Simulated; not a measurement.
**Y_Ga in GaN (F-43m), charge +1**

Aim: the structure, spin and electronic states of Y_Ga in GaN (F-43m) with charge +1. The model is a cell of 54 host atoms with 1 Ga taken out and 1 Y put in.

Method: plane-wave PAW DFT, r2SCAN; relaxation and single points of a defect supercell at fixed charge in a uniform background.

### Step 1. The starting structure

The cell holds 54 atoms: 26 Ga, 27 N and 1 Y. Its edges and angles: a = 9.542 Å, b = 9.542 Å, c = 9.542 Å, α = 60.0°, β = 60.0°, γ = 60.0°. It derives from GaN (space group F-43m). Nearest the centre at fractional (0.333, 0.667, 0.667): Y35 at 0.00 Å, N30 at 1.95 Å, N18 at 1.95 Å, N34 at 1.95 Å, N36 at 1.95 Å, Ga33 at 3.18 Å, Ga17 at 3.18 Å, Ga29 at 3.18 Å. The cell carries charge +1.

Coordinates:

```xyz
54
Lattice="0.0000 6.7473 6.7473 6.7473 0.0000 6.7473 6.7473 6.7473 0.0000" Properties=species:S:1:pos:R:3 pbc="T T T"
Ga    0.0000    0.0000    0.0000
N     1.1245    1.1245    1.1245
Ga    2.2491    2.2491    0.0000
N     3.3736    3.3736    1.1245
Ga    4.4982    4.4982    0.0000
N     5.6227    5.6227    1.1245
Ga    2.2491    0.0000    2.2491
N     3.3736    1.1245    3.3736
Ga    4.4982    2.2491    2.2491
N     5.6227    3.3736    3.3736
Ga    6.7473    4.4982    2.2491
N     7.8718    5.6227    3.3736
Ga    4.4982    0.0000    4.4982
N     5.6227    1.1245    5.6227
Ga    6.7473    2.2491    4.4982
N     7.8718    3.3736    5.6227
Ga    8.9964    4.4982    4.4982
N    10.1209    5.6227    5.6227
Ga    0.0000    2.2491    2.2491
N     1.1245    3.3736    3.3736
Ga    2.2491    4.4982    2.2491
N     3.3736    5.6227    3.3736
Ga    4.4982    6.7473    2.2491
N     5.6227    7.8718    3.3736
Ga    2.2491    2.2491    4.4982
N     3.3736    3.3736    5.6227
Ga    4.4982    4.4982    4.4982
N     5.6227    5.6227    5.6227
Ga    6.7473    6.7473    4.4982
N     7.8718    7.8718    5.6227
Ga    4.4982    2.2491    6.7473
N     5.6227    3.3736    7.8718
Ga    6.7473    4.4982    6.7473
N     7.8718    5.6227    7.8718
Y     8.9964    6.7473    6.7473
N    10.1209    7.8718    7.8718
Ga    0.0000    4.4982    4.4982
N     1.1245    5.6227    5.6227
Ga    2.2491    6.7473    4.4982
N     3.3736    7.8718    5.6227
Ga    4.4982    8.9964    4.4982
N     5.6227   10.1209    5.6227
Ga    2.2491    4.4982    6.7473
N     3.3736    5.6227    7.8718
Ga    4.4982    6.7473    6.7473
N     5.6227    7.8718    7.8718
Ga    6.7473    8.9964    6.7473
N     7.8718   10.1209    7.8718
Ga    4.4982    4.4982    8.9964
N     5.6227    5.6227   10.1209
Ga    6.7473    6.7473    8.9964
N     7.8718    7.8718   10.1209
Ga    8.9964    8.9964    8.9964
N    10.1209   10.1209   10.1209
```

Known beforehand: the electronic dielectric constant, 6.00, and the static one, 10.56, computed on the host (DFPT, PBEsol, on the r2SCAN cell), and a cell off the functional's own equilibrium shifts the ionic part.

The cell's shortest repeat is 9.5 Å.

The total moment is held at 1 μB.

### Step 2. Geometry, r2SCAN

Random displacements of about 0.05 Å break the site symmetry at the start, so that the relaxation can reach a distorted minimum if there is one. Forces are taken on a 2×2×2 shifted mesh. The cell holds 1 electron fewer than the neutral one, with a uniform background that keeps it neutral on the whole. The electron count is odd, so at least one spin is unpaired; this run locks the moment at 1 μB.

qp1_M1.relax/input.yaml

```yaml
crystal:
  lattice:
    - [0.0, 6.74729083, 6.74729083]
    - [6.74729083, 0.0, 6.74729083]
    - [6.74729083, 6.74729083, 0.0]
  atoms:
    - { symbol: Ga, position: [0.0, 0.0, 0.0] }
    - { symbol: "N", position: [0.08333333, 0.08333333, 0.08333333] }
    - { symbol: Ga, position: [0.0, 0.0, 0.33333333] }
    - { symbol: "N", position: [0.08333333, 0.08333333, 0.41666667] }
    - { symbol: Ga, position: [0.0, 0.0, 0.66666667] }
    - { symbol: "N", position: [0.08333333, 0.08333333, 0.75] }
    - { symbol: Ga, position: [0.0, 0.33333333, 0.0] }
    - { symbol: "N", position: [0.08333333, 0.41666667, 0.08333333] }
    - { symbol: Ga, position: [0.0, 0.33333333, 0.33333333] }
    - { symbol: "N", position: [0.08333333, 0.41666667, 0.41666667] }
    - { symbol: Ga, position: [0.0, 0.33333333, 0.66666667] }
    - { symbol: "N", position: [0.08333333, 0.41666667, 0.75] }
    - { symbol: Ga, position: [0.0, 0.66666667, 0.0] }
    - { symbol: "N", position: [0.08333333, 0.75, 0.08333333] }
    - { symbol: Ga, position: [0.0, 0.66666667, 0.33333333] }
    - { symbol: "N", position: [0.08333333, 0.75, 0.41666667] }
    - { symbol: Ga, position: [0.0, 0.66666667, 0.66666667] }
    - { symbol: "N", position: [0.08333333, 0.75, 0.75] }
    - { symbol: Ga, position: [0.33333333, 0.0, 0.0] }
    - { symbol: "N", position: [0.41666667, 0.08333333, 0.08333333] }
    - { symbol: Ga, position: [0.33333333, 0.0, 0.33333333] }
    - { symbol: "N", position: [0.41666667, 0.08333333, 0.41666667] }
    - { symbol: Ga, position: [0.33333333, 0.0, 0.66666667] }
    - { symbol: "N", position: [0.41666667, 0.08333333, 0.75] }
    - { symbol: Ga, position: [0.33333333, 0.33333333, 0.0] }
    - { symbol: "N", position: [0.41666667, 0.41666667, 0.08333333] }
    - { symbol: Ga, position: [0.33333333, 0.33333333, 0.33333333] }
    - { symbol: "N", position: [0.41666667, 0.41666667, 0.41666667] }
    - { symbol: Ga, position: [0.33333333, 0.33333333, 0.66666667] }
    - { symbol: "N", position: [0.41666667, 0.41666667, 0.75] }
    - { symbol: Ga, position: [0.33333333, 0.66666667, 0.0] }
    - { symbol: "N", position: [0.41666667, 0.75, 0.08333333] }
    - { symbol: Ga, position: [0.33333333, 0.66666667, 0.33333333] }
    - { symbol: "N", position: [0.41666667, 0.75, 0.41666667] }
    - { symbol: "Y", position: [0.33333333, 0.66666667, 0.66666667] }
    - { symbol: "N", position: [0.41666667, 0.75, 0.75] }
    - { symbol: Ga, position: [0.66666667, 0.0, 0.0] }
    - { symbol: "N", position: [0.75, 0.08333333, 0.08333333] }
    - { symbol: Ga, position: [0.66666667, 0.0, 0.33333333] }
    - { symbol: "N", position: [0.75, 0.08333333, 0.41666667] }
    - { symbol: Ga, position: [0.66666667, 0.0, 0.66666667] }
    - { symbol: "N", position: [0.75, 0.08333333, 0.75] }
    - { symbol: Ga, position: [0.66666667, 0.33333333, 0.0] }
    - { symbol: "N", position: [0.75, 0.41666667, 0.08333333] }
    - { symbol: Ga, position: [0.66666667, 0.33333333, 0.33333333] }
    - { symbol: "N", position: [0.75, 0.41666667, 0.41666667] }
    - { symbol: Ga, position: [0.66666667, 0.33333333, 0.66666667] }
    - { symbol: "N", position: [0.75, 0.41666667, 0.75] }
    - { symbol: Ga, position: [0.66666667, 0.66666667, 0.0] }
    - { symbol: "N", position: [0.75, 0.75, 0.08333333] }
    - { symbol: Ga, position: [0.66666667, 0.66666667, 0.33333333] }
    - { symbol: "N", position: [0.75, 0.75, 0.41666667] }
    - { symbol: Ga, position: [0.66666667, 0.66666667, 0.66666667] }
    - { symbol: "N", position: [0.75, 0.75, 0.75] }
  host:
    repeats: [3, 3, 3]
    atoms:
      - { symbol: Ga, position: [0.0, 0.0, 0.0] }
      - { symbol: "N", position: [0.25, 0.25, 0.25] }
total_charge: 1
basis:
  ecutwfc: 500
  xc_grid: 2
hamiltonian:
  xc: r2scan
  pseudopotentials: { kind: paw, paw: { folder: soft_1 } }
kpoints:
  mp_grid: { grid: [2, 2, 2], shift: [0.5, 0.5, 0.5] }
magnetization:
  spin_polarized: true
  initial_magnetization: 1
  spin_locking: { lock_magnetization: hard }
scf:
  occupations: { method: fixed }
  max_iter: 100
output:
  forces: true
  charged_corrections:
    epsilon: 6.0
    static_epsilon: 10.56
    defect_position: [0.333333, 0.666667, 0.666667]
relax:
  f_tol: 0.02
  max_steps: 80
  random_displacement: { amplitude: 0.05, seed: 8615 }
checkpoint:
  write: "../qp1_M1.relax.run"
  compress: false
  write_wavefunctions: true
  write_every: 100000
```

On the command line:

```sh
dft run input.yaml --threads 4 --pin off --max-ram 7536MiB --backend cpu --events-out ev --progress --plain --runs-dir out
```

Numbers of over 12 decimals in the logs are rounded to 6 here.

Log:

```text
[... repeated set-up lines and file paths are left out, and long positions are rounded to six places ...]
Warning: This run holds its total moment fixed (magnetization.spin_locking.lock_magnetization: hard) and mixes its density by anderson or broyden (scf.mixing.algorithm, typed or taken by auto). [...]
Engine: dft, aarch64-unknown-linux-gnu
Pseudopotentials: kind: paw
Pseudopotential: Ga, paw, valence charge 13, recommended cutoff 500 eV (meta_gga), soft_1/Ga.paw
Pseudopotential: N, paw, valence charge 5, recommended cutoff 500 eV (meta_gga), soft_1/N.paw
Pseudopotential: Y, paw, valence charge 11, recommended cutoff 500 eV (meta_gga), soft_1/Y.paw
Functional definition: r2SCAN
  parameter k0 = 0.174
  parameter k1 = 0.065
  parameter a1 = 4.9479
  exchange = r2scan_x(k0 = k0, k1 = k1, a1 = a1)
  correlation = r2scan_c
Crystal: 54 atoms, lattice volume = 614.353 Å³
Basis set: ecut = 500 eV, 15593 PW (Γ), exchange–correlation on 144×144×144 points (8 copies of the dense FFT grid, shifted against one another)
Bands: 296, of which v1, the nominal top of the filled ones, is band 242 counted from 1 (241 counted from 0)
Symmetry: 1 space group operations
k-points: 4 of 8 (time reversal used)
Non-local potential: Ga, projectors of the file, l = 0: 2, l = 1: 2, l = 2: 3, l = 3: 1
Non-local potential: N, projectors of the file, l = 0: 2, l = 1: 2, l = 2: 1
Non-local potential: Y, projectors of the file, l = 0: 3, l = 1: 2, l = 2: 2, l = 3: 1
PAW form: soft (Blöchl's): semilocal exchange-correlation on the pseudo side does not see the compensation charge
PAW frozen core: Ga, regenerated for the run's functional (the file was generated under x = pbe(κ = 0.804, μ = 0.219515), c = pbe(β = 0.066725))
PAW frozen core: N, regenerated for the run's functional (the file was generated under x = pbe(κ = 0.804, μ = 0.219515), c = pbe(β = 0.066725))
PAW frozen core: Y, regenerated for the run's functional (the file was generated under x = pbe(κ = 0.804, μ = 0.219515), c = pbe(β = 0.066725))
PAW one-centre angular grid: Ga, 590 points (default); XC on 160 Gauss nodes
PAW one-centre angular grid: N, 302 points (default); XC on 160 Gauss nodes
PAW one-centre angular grid: Y, 590 points (default); XC on 160 Gauss nodes
Initial density: superposition of atomic densities (chi_scale 0.1, normalization cell, long waves kept (reshape's long-wave potential 0.09 eV rms))
Starting moments: Σ|m| = 1 μB on 54 of 54 sites
Initial wavefunctions: pseudopotential atomic-orbital guess
Functional: x = r2scan, c = r2scan; τ floored in thin density (d = 2e-4 eV/Å³)
SCF iter   1: F=—  HF=-112856.314904 eV  |F-HF|=—  |Δ(HF+E_count)|=         —  Δρ=6.15e-2 (↑6.08e-2 ↓6.15e-2)  dr2=7.99e1  dr2_τ=2.06e0  dr2_m=3.44e-2  M=1.000 μB ∫|m|=1.030 μB  β_m=1.20  ethr=3.10e-3  ⟨swp⟩=5.0  Hψ=6418  notcnv=0  defer=402
preconditioner: auto → Resta (q_TF=auto, 2.621 Å⁻¹)  ε∞=4.4  [insulator: Δε(μ)=0.041 eV  Ē_g=17.785 eV  n_scr=168 (ndim 8)  ℏωp=32.9 eV  f_vac=0.000  ε∞_Penn≈4.4]
spin=Collinear: Resta preconditioning applied to the charge; magnetization (m = ρ↑ − ρ↓) channel mixes plain (no charge-response kernel on spin).
SCF iter   2: F=—  HF=-112842.215409 eV  |F-HF|=—  |Δ(HF+E_count)|=    1.41e1  Δρ=3.92e-2 (↑3.92e-2 ↓3.86e-2)  dr2=3.04e1  dr2_τ=1.06e-1  dr2_m=1.51e-3  M=1.000 μB ∫|m|=1.197 μB  β_m=1.20  ethr=3.10e-3  ⟨swp⟩=2.0  Hψ=4522  notcnv=0  defer=405  κ⁻¹=1.0e0(r=1)
SCF iter   3: F=—  HF=-112838.414075 eV  |F-HF|=—  |Δ(HF+E_count)|=    3.80e0  Δρ=1.72e-2 (↑1.66e-2 ↓1.72e-2)  dr2=4.37e0  dr2_τ=2.67e-2  dr2_m=3.61e-3  M=1.000 μB ∫|m|=1.299 μB  β_m=1.20  ethr=3.10e-3  ⟨swp⟩=2.5  Hψ=4273  notcnv=0  defer=414  κ⁻¹=7.7e-2(r=2)
SCF iter   4: F=—  HF=-112838.204149 eV  |F-HF|=—  |Δ(HF+E_count)|=   2.10e-1  Δρ=9.82e-3 (↑9.49e-3 ↓9.82e-3)  dr2=1.38e0  dr2_τ=1.41e-2  dr2_m=1.21e-2  M=1.000 μB ∫|m|=1.258 μB  β_m=1.20  ethr=9.04e-4  ⟨swp⟩=2.0  Hψ=2571  notcnv=0  defer=414  κ⁻¹=1.3e-2(r=3)
SCF iter   5: F=—  HF=-112838.118077 eV  |F-HF|=—  |Δ(HF+E_count)|=   8.61e-2  Δρ=3.64e-3 (↑3.64e-3 ↓3.57e-3)  dr2=2.57e-1  dr2_τ=3.88e-3  dr2_m=6.93e-3  M=1.000 μB ∫|m|=1.190 μB  β_m=1.20  ethr=2.86e-4  ⟨swp⟩=2.0  Hψ=3806  notcnv=0  defer=420  κ⁻¹=6.0e-3(r=4)
SCF iter   6: F=—  HF=-112838.160036 eV  |F-HF|=—  |Δ(HF+E_count)|=   4.20e-2  Δρ=2.60e-3 (↑2.03e-3 ↓2.60e-3)  dr2=9.62e-2  dr2_τ=1.17e-3  dr2_m=4.23e-3  M=1.000 μB ∫|m|=1.195 μB  β_m=1.20  ethr=5.32e-5  ⟨swp⟩=2.0  Hψ=2064  notcnv=0  defer=420  κ⁻¹=1.1e-3(r=5)
SCF iter   7: F=—  HF=-112838.178691 eV  |F-HF|=—  |Δ(HF+E_count)|=   1.87e-2  Δρ=1.43e-3 (↑1.43e-3 ↓1.35e-3)  dr2=3.07e-2  dr2_τ=2.53e-4  dr2_m=2.18e-4  M=1.000 μB ∫|m|=1.203 μB  β_m=1.20  ethr=1.99e-5  ⟨swp⟩=2.0  Hψ=3900  notcnv=0  defer=420  κ⁻¹=4.2e-4(r=6)
SCF iter   8: F=—  HF=-112838.191746 eV  |F-HF|=—  |Δ(HF+E_count)|=   1.31e-2  Δρ=1.13e-3 (↑8.14e-4 ↓1.13e-3)  dr2=1.24e-2  dr2_τ=1.70e-4  dr2_m=1.03e-3  M=1.000 μB ∫|m|=1.210 μB  β_m=1.20  ethr=6.36e-6  ⟨swp⟩=2.0  Hψ=3796  notcnv=0  defer=420  κ⁻¹=8.8e-5(r=7)
SCF iter   9: F=—  HF=-112838.194118 eV  |F-HF|=—  |Δ(HF+E_count)|=   2.37e-3  Δρ=4.67e-4 (↑4.55e-4 ↓4.67e-4)  dr2=2.42e-3  dr2_τ=1.63e-5  dr2_m=2.21e-5  M=1.000 μB ∫|m|=1.207 μB  β_m=1.20  ethr=2.58e-6  ⟨swp⟩=2.0  Hψ=3975  notcnv=0  defer=420  κ⁻¹=3.1e-5(r=8)
[...]
relax step   7: F+E_penalty+E_count = -112841.63790912 eV  Δ(F+E_penalty+E_count) = +6.277e-4 eV  max|allowed force component| = 7.490e-2 eV/Å  Δτ_max = 0.0264 Å  (9 SCF iters, dr2 threshold 4.19e-7 eV, rejected (line search))
[...]
relax step   8: F+E_penalty+E_count = -112841.63953333 eV  Δ(F+E_penalty+E_count) = -9.966e-4 eV  max|allowed force component| = 2.994e-3 eV/Å  Δτ_max = 0.0118 Å  (10 SCF iters, accepted)
NSCF: frozen V_eff on 4 k-points
the band table was solved once a step of the walk had ended and its energy, with any forces and stress, was formed, with the checks that follow a solve (9258 applications of the Hamiltonian). They found nothing against the state; [...]
iter 1 solved again at ethr=3.54e-12 eV; its pass at ethr=3.10e-3 eV (dr2=1.71e-8 eV) is discarded
SCF iter   1: F=—  HF=-112841.639533 eV  |F-HF|=—  |Δ(HF+E_count)|=         —  Δρ=1.12e-6 (↑1.12e-6 ↓1.11e-6)  dr2=1.71e-8  dr2_τ=1.82e-10  dr2_m=2.31e-10  M=1.000 μB ∫|m|=1.218 μB  β_m=1.20  ethr=3.54e-12  ⟨swp⟩=2.0  Hψ=8502  notcnv=0
SCF iter   2: F=-112841.639533 eV  HF=-112841.639533 eV  |F-HF|=1.09e-8  |Δ(HF+E_count)|=   1.04e-8  Δρ=8.71e-7 (↑8.48e-7 ↓8.71e-7)  dr2=1.07e-8  dr2_τ=9.23e-11  dr2_m=1.25e-11  M=1.000 μB ∫|m|=1.218 μB  ethr=3.53e-12  ⟨swp⟩=2.0  Hψ=4332  notcnv=0
SCF 9 converged in 2 iterations: F = -112841.639533 eV  dr2 = 1.07e-8
NSCF: frozen V_eff on 4 k-points
the band table was solved once a step of the walk had ended and its energy, with any forces and stress, was formed, with the checks that follow a solve (7141 applications of the Hamiltonian). They found nothing against the state; [...]
SCF converged after 2 iterations
Stability not checked: this state was not tested for a lower state beside it, because the mixer in use, unlike msr1, does not test its closes by its own steps (another_mixer; see scf.mixing.algorithm and scf.lower_state_search)
Magnetization: 1.0000 μB (242.0000 up, 241.0000 down)
Absolute magnetization: 1.2198 μB (∫|ρ↑−ρ↓|, with the PAW one-centre terms)
Spin contamination: 0.0017 ħ² per cell (⟨S²⟩ above its minimum at these occupations)
Per-site moments (μB) at R_I (Å): [(0.00061193, 0.803234), (0.026133, 0.803234), (0.000675837, 0.803322), [... 51 left out ...]
Free energy (F): -112841.639533 eV
Harris-Foulkes:  -112841.639533 eV  (|F-HF|=1.09e-8)
Internal energy: -112841.639533 eV  (E = F + TS)
E sigma→0 (E₀):  -112841.639533 eV
Fermi energy:    9.583910 (↑ 9.520425, ↓ 9.583910) eV
--- Per-component energies (eV) ---
  E_band       = -382.396748
  E_kinetic    = 6703.403903
  E_local      = -37514.080529  (includes V_loc(G=0)·N_el)
  E_nonlocal   = -1317.019415
  E_hartree    = 23644.037217
  E_xc         = -3242.654988
  E_vxc        = -3950.978238  (∫ρ·V_xc dr)
  E_paw        = -58636.936939  (= ΣΔE_a)
  E_vpaw       = -11807.598641  (= ΣTr[D̂ρ^β])
  E_aug_tail   = 0.000468  (compensation charges beyond the density's cutoff)
  E_vtau       = 215.801378  (kinetic-family band-sum trace: ∫τ·v_τ [+ j·A + Jᵃ·Aᵃ] dr)
  E_ewald      = -42460.457349
  E_core_change = -17.931901  (= ΣΔE_core)
  E_smearing   = -0.000000  (= −TS)
  E_closure    = 0.000000  (closes the sum)
  E_deformation_potential = 18.460936  (in the stress; not in F)
  Σ components = -112841.639533   (vs F -112841.639533, Δ=0.00e0)
--- Forces (eV/Å), atoms counted from 1 ---
  atom   1  Ga    -0.00020231    -0.00092320    -0.00006621
  atom   2  N     -0.00024082    -0.00007928    -0.00061875
  [... 14 atoms left out ...]
  atom  17  Ga    -0.00019734    -0.00186101    -0.00253097
  atom  18  N     -0.00017735     0.00038663    -0.00042097
  [... 6 atoms left out ...]
  atom  25  Ga    -0.00004975     0.00098246     0.00100103
  [... 3 atoms left out ...]
  atom  29  Ga    -0.00236112    -0.00049852    -0.00161230
  atom  30  N      0.00017518     0.00142984    -0.00032868
  [... 2 atoms left out ...]
  atom  33  Ga    -0.00201622    -0.00075507     0.00052018
  atom  34  N     -0.00034818     0.00007546     0.00003755
  atom  35  Y      0.00041161     0.00301338     0.00257753
  atom  36  N      0.00143600     0.00133982     0.00136216
  [... 10 atoms left out ...]
  atom  47  Ga     0.00079525     0.00060317     0.00069405
  [... 7 atoms left out ...]
  max |Σ_I F_I| component: 4.39e-3 eV/Å
--- Charged-cell corrections in eV (Makov–Payne, q = +1.000 e, ε = 10.560) ---
  F (periodic)     = -112841.639533  (uncorrected; the corrections below are reported, never added to it)
  E_corr1          = +0.231646  (monopole, q²α_M/2εL)
  F Makov-Payne    = -112841.407887  (F + E_corr1; no measured alignment; for a localised charge, not one spread in a band: unchecked)
  no potential alignment in this run, which stands beside a crystal: run the host's input off dft write-host-input, and read the two finished runs by dft place-levels (neither reads a slab, a wire or a sheet, whose cell leaves a vacuum)
--- Band table (eV; the first three rows and the last of 8) ---
  k-point 0 ↑: bands = ["-31.6959", "-11.5902", "-11.5875", "-11.5490", [... 288 left out ...] "18.9694", "18.9745", "19.0062", "19.3652"]
  k-point 1 ↑: bands = ["-31.6959", "-11.5903", "-11.5878", "-11.5490", [... 288 left out ...] "18.7349", "18.7366", "18.8239", "19.4245"]
  [... further k-points left out ...]
--- Relaxed structure (8 steps of the walk, 7 accepted, 0 SCFs on fresh bases) ---
  F+E_penalty+E_count = -112841.63953333 eV   max|allowed force component| = 2.994e-3 eV/Å
  atoms:
    - { symbol: Ga, position: [-0.000138, 0.000848, 0.000200] }
    - { symbol: N, position: [0.083281, 0.083935, 0.083624] }
    [... 14 atoms left out ...]
    - { symbol: Ga, position: [-0.006554, 0.668138, 0.667413] }
    - { symbol: N, position: [0.052687, 0.761254, 0.760622] }
    [... 6 atoms left out ...]
    - { symbol: Ga, position: [0.333688, 0.328959, 0.005488] }
    [... 3 atoms left out ...]
    - { symbol: Ga, position: [0.333958, 0.327356, 0.667496] }
    - { symbol: N, position: [0.427436, 0.385888, 0.761001] }
    [... 2 atoms left out ...]
    - { symbol: Ga, position: [0.333834, 0.668096, 0.327163] }
    - { symbol: N, position: [0.426832, 0.761029, 0.386832] }
    - { symbol: Y, position: [0.330626, 0.664021, 0.664683] }
    - { symbol: N, position: [0.423044, 0.757045, 0.756720] }
    [... 10 atoms left out ...]
    - { symbol: Ga, position: [0.671902, 0.329030, 0.667225] }
    [... 7 atoms left out ...]
```

Run time: 23 min. Hardware: 4 threads of Arm Neoverse V1, shared host; peak memory 6.1 GiB; 89 min of CPU time.

Relaxation path:

```csv
step,energy less that of the first step (eV),largest force component (eV/Å)
1,0.0000,4.2512
2,-3.0602,0.8733
3,-3.3396,0.4980
4,-3.4157,0.2805
5,-3.4394,0.1115
6,-3.4439,0.0515
7,-3.4432,0.0749
8,-3.4449,0.0030
```

Relaxation step 7 was tried and not accepted.

The atoms that moved most (Å, from the sites as typed, ahead of the random displacement, the mean shift of all atoms taken out):

```
atom      dx      dy      dz  length
 N30  -0.137   0.148  -0.137   0.243
 N18   0.144  -0.134  -0.132   0.237
 N34  -0.131  -0.132   0.141   0.233
 N36   0.089   0.089   0.089   0.154
 Y35  -0.035  -0.031  -0.038   0.060
Ga29  -0.039   0.011  -0.038   0.055
Ga17   0.011  -0.038  -0.036   0.054
Ga33  -0.036  -0.038   0.011   0.053
```

The largest force component ends at 0.0030 eV/Å, within the tolerance of 0.02 eV/Å. The energy fell by 3.44 eV, counted from the randomly displaced start.

Neighbours of Y35 at the end:

| atom | distance (Å) |
| --- | --- |
| N36 | 2.162 |
| N34 | 2.166 |
| N18 | 2.166 |
| N30 | 2.168 |
| Ga29 | 3.183 |
| Ga17 | 3.185 |
| Ga33 | 3.186 |
| Ga25 | 3.225 |
| Ga13 | 3.226 |
| Ga47 | 3.227 |
| Ga51 | 3.229 |
| Ga5 | 3.231 |
| Ga21 | 3.232 |
| Ga31 | 3.252 |
| Ga53 | 3.253 |
| Ga23 | 3.256 |

(Part 1 of 2 ends here.)

[Logs are printed without paths, hosts, clocks, repeated set-up lines and the standing remarks that a program may print on its own settings, such as how far it seeks lower states.]

[Hosts, paths, dates, database ids (printed as entryN), source tags and the programs' standing remarks are cut or masked in the printed files.]

[A defect's name tells the site on which it was built; relaxed atoms can leave that site.]

[For some hosts the program warned that the k-mesh of the response run may be too coarse for force constants and the static dielectric constant; such warnings are not shown here.]
